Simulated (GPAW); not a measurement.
# Core-hole calculation of the Ag L₃ edge in AgCl (P2_1/m), part 2 of 3

Aim: the near-edge shape at the Ag L₃ edge of AgCl (P2_1/m), and what the core hole does to it.

GPAW 26.7.0; X-ray absorption from dipole matrix elements to empty bands, plane-wave PAW LDA.

So far. Step 2 (Ground state of the crystal): The mesh shows a gap of 0.55 eV, so the hole is first treated in a charged cell, without the excited electron. Step 3 (Spectrum without a core hole, Ag atom 1): Main maxima below 30 eV (height): 3.2 eV (0.48), 7.8 eV (1.18), 16.2 eV (1.71), 21.6 eV (1.68) and 28.6 eV (1.77). At an L edge the dipole rule selects empty d and s states; the absorber's d shell is nominally full, so the onset shows only d character mixed into the empty bands.

**5. Spectrum with FCH, Ag atom 1**

The holes are 7.6 Å apart. In GPAW the data set carries the hole's charge, so charge=0 means a charged cell and charge=-1 a neutral one. The excited electron is left out and a uniform background balances the charge. After the field has converged, empty bands are computed with the density fixed and the dipole matrix elements are summed.

xas.py

```python
import numpy as np
from ase import Atoms
from ase.parallel import parprint, paropen
from gpaw import GPAW, PW, FermiDirac, Mixer, MixerDif, setup_paths
from gpaw.test import gen
setup_paths.insert(0, '.')
gen('Ag', name='fch2p', xcname='LDA', corehole=(2, 1, 1), write_xml=True)
from gpaw.mpi import world
world.barrier()

atoms = Atoms('Ag8Cl8',
    cell=[[3.377724, 4.003047, 5.572425],
     [-3.377724, 4.003047, -5.572425],
     [-7.853758, 0, 0]],
    scaled_positions=[[0.7659595, 0.9840405, 0.982969],
     [0.7659595, 0.9840405, 0.482969],
     [0.2659595, 0.4840405, 0.982969],
     [0.2659595, 0.4840405, 0.482969],
     [0.2340405, 0.0159595, 0.017031],
     [0.2340405, 0.0159595, 0.517031],
     [0.7340405, 0.5159595, 0.017031],
     [0.7340405, 0.5159595, 0.517031],
     [0.493718, 0.756282, 0.222547],
     [0.493718, 0.756282, 0.722547],
     [0.993718, 0.256282, 0.222547],
     [0.993718, 0.256282, 0.722547],
     [0.506282, 0.243718, 0.777453],
     [0.506282, 0.243718, 0.277453],
     [0.006282, 0.743718, 0.777453],
     [0.006282, 0.743718, 0.277453]],
    pbc=True)
atoms.calc = calc = GPAW(legacy_gpaw=True, mode=PW(430), xc='LDA', setups={0: 'fch2p'},
    kpts={'size': (2, 2, 2), 'gamma': True}, occupations=FermiDirac(0.02),
    charge=0, mixer=Mixer(0.1, 5, 50), maxiter=150,
    convergence={'density': 0.0001}, txt='scf.txt')
energy = atoms.get_potential_energy() + calc.get_reference_energy()
ef = calc.get_fermi_level()
out = dict(energy=energy, fermi=ef, forces=atoms.get_forces().tolist())
parprint(f'all-electron energy {energy:.4f} eV, Fermi level {ef:.4f} eV')
ev = np.array([[calc.get_eigenvalues(k, s) for k in range(len(calc.get_ibz_k_points()))] for s in range(calc.get_number_of_spins())])
out['homo'], out['lumo'], out['counts'] = ev[ev < ef].max(), ev[ev > ef].min(), sorted(set((ev < ef).sum((0, 2)).tolist()))
out['filled'] = (ev[:, 0] < ef).sum(1).tolist()

from ase.units import Ha
from gpaw.xas import dipole_matrix_elements
nb = int(calc.get_number_of_electrons() / 2) + 211
top, nb = nb, nb + 8 + nb // 12
nscf = calc.fixed_density(kpts={'size': (2, 2, 2), 'gamma': True}, nbands=nb,
    convergence={'bands': top, 'eigenstates': 1e-5}, maxiter=60, txt='nscf.txt')
cell = atoms.cell.array
ops = [cell.T @ U.T @ np.linalg.inv(cell.T) for U in nscf.wfs.kd.symmetry.op_scc]
filled = [96]  # bands filled in the ground state, by spin
E = np.arange(-6, 34, 0.1)
fwhm = np.interp(E, [4, 25], [2.4, 3.5])
Y, X, zero, highest = 0, 0, 1e9, 1e9
for spin in range(nscf.get_number_of_spins()):
    wfs = nscf.wfs
    A = dipole_matrix_elements(wfs.setups[0])
    eps = np.zeros((wfs.kd.nibzkpts, nb))
    d = np.zeros((3, A.shape[1], wfs.kd.nibzkpts, nb), complex)
    for kpt in wfs.kpt_u:
        if kpt.s == spin and 0 in kpt.P_ani:
            eps[kpt.k] = kpt.eps_n * Ha
            d[:, :, kpt.k] = (kpt.weight * wfs.nspins / 2) ** 0.5 * np.inner(A, kpt.P_ani[0])
    world.sum(eps)
    world.sum(d)
    T = np.einsum('amkn,bmkn->abkn', d, d.conj()).real
    T = sum(np.einsum('ai,ijkn,bj->abkn', R, T, R) for R in ops) / len(ops)
    empty = np.ones_like(eps, bool) & (np.arange(nb) >= filled[spin])
    zero, highest = min(zero, eps[empty].min()), min(highest, eps[:, top - 1].min())
    lines = [(eps, T, empty)] if spin == 0 else lines + [(eps, T, empty)]
for eps, T, empty in lines:
    f = np.einsum('aakn->akn', T).reshape(3, -1)
    x = eps.ravel() - zero
    w = np.interp(x, E, fwhm) / 2.35482
    g = np.exp(-0.5 * ((E[:, None] - x) / w) ** 2) / (w * (2 * np.pi) ** 0.5)
    Y = Y + (f * empty.ravel()) @ g.T
    X = X + (f * ~empty.ravel()) @ g.T
out.update(E=E.round(2).tolist(), xas=Y.tolist(), xes=X.tolist(), zero=zero, valid=highest - zero, nk=len(eps), nb=nb)
for i in range(0, len(E), 10):
    parprint(f'{E[i]:7.2f}', *(f'{v:10.3e}' for v in Y[:, i]))
import json
with paropen('out.json', 'w') as f:
    json.dump(out, f)
```

Run with:

```bash
OMP_NUM_THREADS=1 mpirun -n 4 gpaw python xas.py
```

Numbers of over 12 decimals in the logs are rounded to 6 here.

The log of the run:

```text
Input parameters:
  convergence: {density: 0.0001}
  kpts: {gamma: True,
         size: (2, 2, 2)}
  maxiter: 150
  mixer: {backend: pulay,
          beta: 0.1,
          method: separate,
          nmaxold: 5,
          weight: 50}
  mode: {ecut: 430.0,
         name: pw}
  occupations: {fixmagmom: False,
                name: fermi-dirac,
                width: 0.02}
  setups: {0: fch2p}

Initialize ...

[... PAW data sets ...]

Reference energy: -1252465.387104  # eV

Spin-paired calculation

[... convergence settings ...]
Symmetries present (total): 1
  [... symmetry matrices ...]

8 k-points: 2 x 2 x 2 Monkhorst-Pack grid + [1/4,1/4,1/4]
8 k-points in the irreducible part of the Brillouin zone
       k-points in crystal coordinates                weights
   0:     0.00000000    0.00000000    0.00000000          1/8
   1:     0.00000000    0.00000000    0.50000000          1/8
   2:     0.00000000    0.50000000    0.00000000          1/8
   3:     0.00000000    0.50000000    0.50000000          1/8
   4:     0.50000000    0.00000000    0.00000000          1/8
   5:     0.50000000    0.00000000    0.50000000          1/8
   6:     0.50000000    0.50000000    0.00000000          1/8
   7:     0.50000000    0.50000000    0.50000000          1/8

Wave functions: Plane wave expansion
  Cutoff energy: 430.000 eV
  Number of coefficients (min, max): 7047, 7116
  Pulay-stress correction: 0.000000 eV/Ang^3 (de/decut=0.000000)
  Using FFTW library
  Wavefunction extrapolation:
    Improved wavefunction reuse through dual PAW basis

Occupation numbers: Fermi-Dirac:
  width: 0.0200  # eV

Eigensolver
   Davidson(niter=2)

Densities:
  Coarse grid: 40*40*40 grid
  Fine grid: 80*80*80 grid
  Total Charge: 1.000000

Density mixing:
  Method: separate
  Backend: pulay
  Linear mixing parameter: 0.1
  old densities: 5
  Width of damping distribution: 1.1
  Damping of long wavelength oscillations: 50

[... Hamiltonian set-up ...]
Number of atoms: 16
Number of atomic orbitals: 128
Number of bands in calculation: 120
Number of valence electrons: 192
Bands to converge: occupied

... initialized

Initializing position-dependent things.

Density initialized from atomic densities
Creating initial wave functions:
  120 bands from LCAO basis set

                       Cl        Cl

                       Ag       Ag
                 Cl       Cl
           Ag        Ag
                    Ag        Ag
               Cl       Cl
         Ag       Ag

        Cl        Cl

Atomic positions and initial magnetic moments

Positions:
   0 Ag    -8.456618    7.005332   -1.215240    ( 0.0000,  0.0000,  0.0000)
   1 Ag    -4.529739    7.005332   -1.215240    ( 0.0000,  0.0000,  0.0000)
   2 Ag    -8.456618    3.002285   -1.215240    ( 0.0000,  0.0000,  0.0000)
   3 Ag    -4.529739    3.002285   -1.215240    ( 0.0000,  0.0000,  0.0000)
   4 Ag     0.602860    1.000762    1.215240    ( 0.0000,  0.0000,  0.0000)
   5 Ag    -3.324019    1.000762    1.215240    ( 0.0000,  0.0000,  0.0000)
   6 Ag     0.602860    5.003809    1.215240    ( 0.0000,  0.0000,  0.0000)
[...]
13 Cl    -1.292180    3.002285    1.463118    ( 0.0000,  0.0000,  0.0000)
  14 Cl    -8.596783    3.002285   -4.109307    ( 0.0000,  0.0000,  0.0000)
  15 Cl    -4.669904    3.002285   -4.109307    ( 0.0000,  0.0000,  0.0000)

Unit cell:
           periodic     x           y           z      points  spacing
  1. axis:    yes    3.377724    4.003047    5.572425    40     0.1626
  2. axis:    yes   -3.377724    4.003047   -5.572425    40     0.1626
  3. axis:    yes   -7.853758    0.000000    0.000000    40     0.1679

  Lengths:   7.647570   7.647570   7.853758
  Angles:   63.789336 116.210664 116.873379

Effective grid spacing dv^(1/3) = 0.1762

iter:   1   -69.282005
iter:   2   -67.629241   -1.66  -1.51
iter:   3   -66.168700   -1.70  -1.60
iter:   4   -66.159815   -3.23  -1.80
iter:   5   -66.459693   -2.33  -1.81
iter:   6   -66.025708   -2.16  -2.07
iter:   7   -66.017771   -3.78  -2.51
iter:   8   -66.011183c  -4.32  -2.87
iter:   9   -66.009419c  -4.19  -3.16
iter:  10   -66.009092c  -5.26  -3.40
iter:  11   -66.009030c  -5.61  -3.56
iter:  12   -66.009052c  -6.24  -3.88
iter:  13   -66.009034c  -6.83  -4.01c
iter:  14   -66.009024c  -7.44c -4.08c

Converged after 14 iterations.

Dipole moment: (0.036349, 0.294874, 0.250802) |e|*Ang

Energy contributions relative to reference atoms: (reference = -1252465.387104)

Kinetic:        -10.745607
Potential:      -12.425824
External:        +0.000000
XC:             -43.155980
Entropy (-ST):   -0.002830
Local:           +0.319802
SIC:             +0.000000
--------------------------
Free energy:    -66.010439
Extrapolated:   -66.009024

Showing only first 2 kpts
 Kpt  Band  Eigenvalues  Occupancy
  0    94      3.44984    1.99139
  0    95      3.50429    1.87653
  0    96      3.60960    0.14565
  0    97      4.98219    0.00000

  1    94      2.77117    2.00000
  1    95      2.80092    2.00000
  1    96      5.17429    0.00000
[...]
Fermi level: 3.55872

Gap: 0.105 eV
Transition (v -> c):
  (s=0, k=0, n=95, [0.00, 0.00, 0.00]) -> (s=0, k=0, n=96, [0.00, 0.00, 0.00])
No difference between direct/indirect transitions

Forces in eV/Ang:
  0 Ag   -0.15570    0.00000   -0.23080
  1 Ag   -0.01561    0.00000    0.00555
  2 Ag   -0.05866   -0.00000    0.01259
  3 Ag    0.02166    0.00000    0.03429
  4 Ag    0.04822    0.08223    0.09803
  5 Ag   -0.00466    0.00566   -0.00614
  6 Ag    0.04822   -0.08223    0.09803
[...]
13 Cl    0.11196   -0.00000   -0.11725
 14 Cl    0.09926    0.00000   -0.12634
 15 Cl    0.21102   -0.00000   -0.38299
Scalar-relativistic atomic LDA calculation for Ag (Silver, Z=47)
Core hole in 2p state (2p occupation: 5.0)
750 radial gridpoints.
|------------------------------------------------|
|------------------------------------------------|
[... the atom generator's iteration count ...]

Energy contributions:
-------------------------
Kinetic:    +5382.049573
XC:          -139.239123
Potential: -10426.692819
-------------------------
Total:      -5183.882370

state      eigenvalue         ekin         rmax
-----------------------------------------------
1s^2.0 :  -935.706073  1180.107589        0.020
2s^2.0 :  -140.979903   246.562069        0.114
2p^5.0 :  -127.535719   235.527054        0.091
3s^2.0 :   -26.643061    69.777410        0.329
3p^6.0 :   -22.103455    65.181279        0.321
3d^10.0:   -14.891474    59.869649        0.266
4s^2.0 :    -4.104533    18.097505        0.804
4p^6.0 :    -2.742751    15.187674        0.851
4d^10.0:    -0.772646     9.230113        0.978
5s^1.0 :    -0.484124     2.113827        2.260
5p^0.0 :    -0.277542     1.241982        2.830
-----------------------------------------------
(units: Bohr and Hartree)

Generating PAW setup
Kinetic energy of the core from tauc = 5328.867514319916
Cutoffs:
rc(s)=2.430
rc(p)=2.510
rc(d)=2.230
rc(vbar)=2.460
rc(comp)=2.370
rc(nct)=2.510

Kinetic energy of the core states: 5196.508577
Charge: 1.0
Core electrons: 29.0
Valence electrons: 17.0
Pseudo-core charge: 0.052912
Shape function alpha=1.780
Pseudo-electron charge 5.158530
state    eigenvalue         norm
--------------------------------
5s(1) :    -0.484124     1.105036
*s    :     0.515876
4p(6) :    -2.742751     0.077046
5p(0) :    -0.277542     1.013030
4d(10):    -0.772646     0.353831
*d    :     0.227354
--------------------------------

Diagonalizing with gridspacing h=0.050

state   all-electron     PAW
-------------------------------
5s:      -0.484124    -0.484379
4p:      -2.742751    -2.743231
4d:      -0.772646    -0.773501
*f:                   -0.020772
-------------------------------
all-electron energy -1252531.3961 eV, Fermi level 3.5587 eV
[...]
31.00  3.645e-06  3.545e-06  3.657e-06
  32.00  3.316e-06  3.291e-06  3.586e-06
  33.00  3.031e-06  3.185e-06  3.418e-06
```

The job ended after 3.6 min (4 MPI ranks of Arm Neoverse V2, shared host; peak memory 0.63 GiB).

The Ag L₃ spectrum, Ag atom 1, full core hole (charged cell) (energy from the lowest empty level; intensity scaled to a mean of 1 over the first 20 eV; polarised curves are means over the symmetry-equivalent atoms):

| E (eV) | isotropic | ε ∥ x | ε ∥ y | ε ∥ z |
| --- | --- | --- | --- | --- |
| -2.0 | 0.00 | 0.00 | 0.00 | 0.00 |
| -1.5 | 0.01 | 0.01 | 0.01 | 0.01 |
| -1.0 | 0.02 | 0.02 | 0.02 | 0.02 |
| -0.5 | 0.04 | 0.04 | 0.04 | 0.04 |
| 0.0 | 0.08 | 0.08 | 0.07 | 0.09 |
| 0.5 | 0.14 | 0.14 | 0.13 | 0.15 |
| 1.0 | 0.22 | 0.21 | 0.20 | 0.23 |
| 1.5 | 0.28 | 0.27 | 0.26 | 0.31 |
| 2.0 | 0.31 | 0.30 | 0.30 | 0.34 |
| 2.5 | 0.31 | 0.30 | 0.29 | 0.34 |
| 3.0 | 0.28 | 0.27 | 0.26 | 0.31 |
| 3.5 | 0.25 | 0.24 | 0.24 | 0.28 |
| 4.0 | 0.24 | 0.23 | 0.22 | 0.26 |
| 4.5 | 0.25 | 0.24 | 0.23 | 0.27 |
| 5.0 | 0.30 | 0.29 | 0.29 | 0.31 |
| 5.5 | 0.40 | 0.39 | 0.40 | 0.41 |
| 6.0 | 0.55 | 0.54 | 0.56 | 0.55 |
| 6.5 | 0.73 | 0.72 | 0.75 | 0.72 |
| 7.0 | 0.90 | 0.89 | 0.92 | 0.88 |
| 7.5 | 1.01 | 1.00 | 1.02 | 1.00 |
| 8.0 | 1.03 | 1.03 | 1.03 | 1.03 |
| 8.5 | 0.98 | 0.98 | 0.96 | 0.99 |
| 9.0 | 0.90 | 0.91 | 0.88 | 0.91 |
| 9.5 | 0.86 | 0.88 | 0.84 | 0.86 |
| 10.0 | 0.87 | 0.89 | 0.86 | 0.85 |
| 10.5 | 0.92 | 0.95 | 0.92 | 0.89 |
| 11.0 | 0.98 | 1.01 | 0.99 | 0.95 |
| 11.5 | 1.04 | 1.06 | 1.05 | 1.01 |
| 12.0 | 1.08 | 1.09 | 1.10 | 1.06 |
| 12.5 | 1.13 | 1.13 | 1.15 | 1.11 |
| 13.0 | 1.20 | 1.20 | 1.22 | 1.19 |
| 13.5 | 1.32 | 1.33 | 1.33 | 1.29 |
| 14.0 | 1.47 | 1.50 | 1.48 | 1.44 |
| 14.5 | 1.65 | 1.68 | 1.67 | 1.61 |
| 15.0 | 1.82 | 1.84 | 1.85 | 1.78 |
| 15.5 | 1.93 | 1.93 | 1.96 | 1.92 |
| 16.0 | 1.97 | 1.94 | 1.98 | 1.98 |
| 16.5 | 1.91 | 1.87 | 1.90 | 1.96 |
| 17.0 | 1.81 | 1.77 | 1.76 | 1.89 |
| 17.5 | 1.69 | 1.67 | 1.62 | 1.78 |
| 18.0 | 1.60 | 1.60 | 1.52 | 1.69 |
| 18.5 | 1.56 | 1.57 | 1.50 | 1.62 |
| 19.0 | 1.57 | 1.57 | 1.55 | 1.59 |
| 19.5 | 1.61 | 1.60 | 1.63 | 1.60 |
| 20.0 | 1.66 | 1.63 | 1.72 | 1.63 |
| 20.5 | 1.71 | 1.67 | 1.78 | 1.69 |
| 21.0 | 1.75 | 1.70 | 1.81 | 1.75 |
| 21.5 | 1.78 | 1.73 | 1.80 | 1.81 |
| 22.0 | 1.79 | 1.75 | 1.78 | 1.85 |
| 22.5 | 1.80 | 1.78 | 1.76 | 1.87 |
| 23.0 | 1.80 | 1.79 | 1.75 | 1.86 |
| 23.5 | 1.78 | 1.78 | 1.73 | 1.82 |
| 24.0 | 1.74 | 1.76 | 1.70 | 1.76 |
| 24.5 | 1.69 | 1.72 | 1.67 | 1.69 |
| 25.0 | 1.65 | 1.68 | 1.64 | 1.63 |
| 25.5 | 1.63 | 1.66 | 1.62 | 1.59 |
| 26.0 | 1.63 | 1.67 | 1.64 | 1.58 |
| 26.5 | 1.66 | 1.72 | 1.68 | 1.60 |
| 27.0 | 1.71 | 1.77 | 1.74 | 1.63 |
| 27.5 | 1.76 | 1.82 | 1.80 | 1.66 |
| 28.0 | 1.80 | 1.86 | 1.85 | 1.68 |
| 28.5 | 1.80 | 1.86 | 1.86 | 1.68 |
| 29.0 | 1.78 | 1.83 | 1.83 | 1.66 |
| 29.5 | 1.73 | 1.78 | 1.77 | 1.64 |
| 30.0 | 1.67 | 1.72 | 1.69 | 1.61 |
| 30.5 | 1.61 | 1.64 | 1.61 | 1.59 |
| 31.0 | 1.56 | 1.57 | 1.53 | 1.58 |
| 31.5 | 1.51 | 1.50 | 1.47 | 1.57 |
| 32.0 | 1.47 | 1.43 | 1.42 | 1.55 |

Main maxima below 30 eV (height): 2.2 eV (0.31), 7.8 eV (1.03), 16.0 eV (1.97), 22.6 eV (1.80) and 28.4 eV (1.80). 

**6. Excitation energy, Ag atom 1**

With the excited electron kept in the cell the system stays neutral, and the energy difference is an excitation energy by itself. In a small cell that electron takes up a good share of the lowest empty band, or all of one, which shifts the value from the true onset.

Changed against the first core-hole run: core hole to XCH, with the smearing that suits a partly filled band.

scf.py

```python
import numpy as np
from ase import Atoms
from ase.parallel import parprint, paropen
from gpaw import GPAW, PW, FermiDirac, Mixer, MixerDif, setup_paths
from gpaw.test import gen
setup_paths.insert(0, '.')
gen('Ag', name='fch2p', xcname='LDA', corehole=(2, 1, 1), write_xml=True)
from gpaw.mpi import world
world.barrier()

atoms = Atoms('Ag8Cl8',
    cell=[[3.377724, 4.003047, 5.572425],
     [-3.377724, 4.003047, -5.572425],
     [-7.853758, 0, 0]],
    scaled_positions=[[0.7659595, 0.9840405, 0.982969],
     [0.7659595, 0.9840405, 0.482969],
     [0.2659595, 0.4840405, 0.982969],
     [0.2659595, 0.4840405, 0.482969],
     [0.2340405, 0.0159595, 0.017031],
     [0.2340405, 0.0159595, 0.517031],
     [0.7340405, 0.5159595, 0.017031],
     [0.7340405, 0.5159595, 0.517031],
     [0.493718, 0.756282, 0.222547],
     [0.493718, 0.756282, 0.722547],
     [0.993718, 0.256282, 0.222547],
     [0.993718, 0.256282, 0.722547],
     [0.506282, 0.243718, 0.777453],
     [0.506282, 0.243718, 0.277453],
     [0.006282, 0.743718, 0.777453],
     [0.006282, 0.743718, 0.277453]],
    pbc=True)
atoms.calc = calc = GPAW(legacy_gpaw=True, mode=PW(430), xc='LDA', setups={0: 'fch2p'},
    kpts={'size': (2, 2, 2), 'gamma': True}, occupations=FermiDirac(0.04),
    charge=-1, mixer=Mixer(0.1, 5, 50), maxiter=150,
    convergence={'density': 0.0001}, txt='scf.txt')
energy = atoms.get_potential_energy() + calc.get_reference_energy()
ef = calc.get_fermi_level()
out = dict(energy=energy, fermi=ef, forces=atoms.get_forces().tolist())
parprint(f'all-electron energy {energy:.4f} eV, Fermi level {ef:.4f} eV')
ev = np.array([[calc.get_eigenvalues(k, s) for k in range(len(calc.get_ibz_k_points()))] for s in range(calc.get_number_of_spins())])
out['homo'], out['lumo'], out['counts'] = ev[ev < ef].max(), ev[ev > ef].min(), sorted(set((ev < ef).sum((0, 2)).tolist()))
out['filled'] = (ev[:, 0] < ef).sum(1).tolist()
import json
with paropen('out.json', 'w') as f:
    json.dump(out, f)
```

Run with:

```bash
OMP_NUM_THREADS=1 mpirun -n 4 gpaw python scf.py
```

The log of the run:

```text
Input parameters:
  charge: -1
  convergence: {density: 0.0001}
  kpts: {gamma: True,
         size: (2, 2, 2)}
  maxiter: 150
  mixer: {backend: pulay,
          beta: 0.1,
          method: separate,
          nmaxold: 5,
          weight: 50}
  mode: {ecut: 430.0,
         name: pw}
  occupations: {fixmagmom: False,
                name: fermi-dirac,
                width: 0.04}
  setups: {0: fch2p}

Initialize ...

[...]
*s    :     0.515876
4p(6) :    -2.742751     0.077046
5p(0) :    -0.277542     1.013030
4d(10):    -0.772646     0.353831
*d    :     0.227354
--------------------------------

Diagonalizing with gridspacing h=0.050

state   all-electron     PAW
-------------------------------
5s:      -0.484124    -0.484379
4p:      -2.742751    -2.743231
4d:      -0.772646    -0.773501
*f:                   -0.020772
-------------------------------
all-electron energy -1252526.5931 eV, Fermi level 5.4091 eV
[key lines of the parts left out:]
Converged after 14 iterations.
Dipole moment: (-0.008591, 0.219031, 0.177003) |e|*Ang
Free energy:    -61.219291
Fermi level: 5.40908
```

Run time: 55 s. Hardware: 4 MPI ranks; peak memory 0.38 GiB.

**7. Cell without a hole, the energy reference**

The cell and mesh change for the next run, so it gets a reference energy of its own.

scf.py

```python
import numpy as np
from ase import Atoms
from ase.parallel import parprint, paropen
from gpaw import GPAW, PW, FermiDirac, Mixer, MixerDif, setup_paths
from gpaw.test import gen
setup_paths.insert(0, '.')
gen('Ag', name='nch2p', xcname='LDA', corehole=(2, 1, 0), write_xml=True)
from gpaw.mpi import world
world.barrier()

atoms = Atoms('Ag2Cl2',
    cell=[[3.926879, 0, 0],
     [0, 4.003047, 0],
     [-0.549155, 0, 5.572425]],
    scaled_positions=[[0.815981, 0.75, 0.781919],
     [0.184019, 0.25, 0.218081],
     [0.292342, 0.25, 0.737436],
     [0.707658, 0.75, 0.262564]],
    pbc=True)
atoms.calc = calc = GPAW(legacy_gpaw=True, mode=PW(430), xc='LDA', setups={0: 'nch2p'},
    kpts={'size': (4, 3, 3), 'gamma': True}, occupations=FermiDirac(0.02),
    charge=0, mixer=Mixer(0.1, 5, 50), maxiter=150,
    convergence={'density': 0.0001}, txt='scf.txt')
energy = atoms.get_potential_energy() + calc.get_reference_energy()
ef = calc.get_fermi_level()
out = dict(energy=energy, fermi=ef, forces=atoms.get_forces().tolist())
parprint(f'all-electron energy {energy:.4f} eV, Fermi level {ef:.4f} eV')
ev = np.array([[calc.get_eigenvalues(k, s) for k in range(len(calc.get_ibz_k_points()))] for s in range(calc.get_number_of_spins())])
out['homo'], out['lumo'], out['counts'] = ev[ev < ef].max(), ev[ev > ef].min(), sorted(set((ev < ef).sum((0, 2)).tolist()))
out['filled'] = (ev[:, 0] < ef).sum(1).tolist()
import json
with paropen('out.json', 'w') as f:
    json.dump(out, f)
```

The log of the run:

```text
Input parameters:
  convergence: {density: 0.0001}
  kpts: {gamma: True,
         size: (4, 3, 3)}
  maxiter: 150
  mixer: {backend: pulay,
          beta: 0.1,
          method: separate,
          nmaxold: 5,
          weight: 50}
  mode: {ecut: 430.0,
         name: pw}
  occupations: {fixmagmom: False,
                name: fermi-dirac,
                width: 0.02}
  setups: {0: nch2p}

Initialize ...

[...]
*s    :     0.826971
4p(6) :    -2.156374     0.098157
5p(0) :    -0.031010     1.000632
4d(10):    -0.281652     0.447815
*d    :     0.718348
--------------------------------

Diagonalizing with gridspacing h=0.050

state   all-electron     PAW
-------------------------------
5s:      -0.173029    -0.173164
4p:      -2.156374    -2.156890
4d:      -0.281652    -0.282465
*f:                    0.070818
-------------------------------
all-electron energy -313980.7184 eV, Fermi level 3.6043 eV
[key lines of the parts left out:]
Converged after 14 iterations.
Dipole moment: (0.000000, -0.000000, -0.000000) |e|*Ang
Free energy:    -13.394597
Fermi level: 3.60429
```

It took 7.6 s on 4 MPI ranks; peak memory 0.18 GiB.

(Part 2 of 3 ends here.)

[Banner, clock and machine lines of the logs are left out without a mark of their own.]

[Logs are printed without paths, hosts, clocks, repeated set-up lines and the standing remarks that a program may print on its own settings, such as how far it seeks lower states.]

[Hosts, paths, dates, database ids (printed as entryN), source tags and the programs' standing remarks are cut or masked in the printed files.]

[Lists of maxima count a maximum above −3 eV only where it reaches 4 % of the highest in the window and stands out from its surroundings by 2 % of it (1.5 % where it reaches 55 %); shoulders and weaker maxima are passed over, and of the rest the first, up to two pre-edge ones and the few strongest are named.]
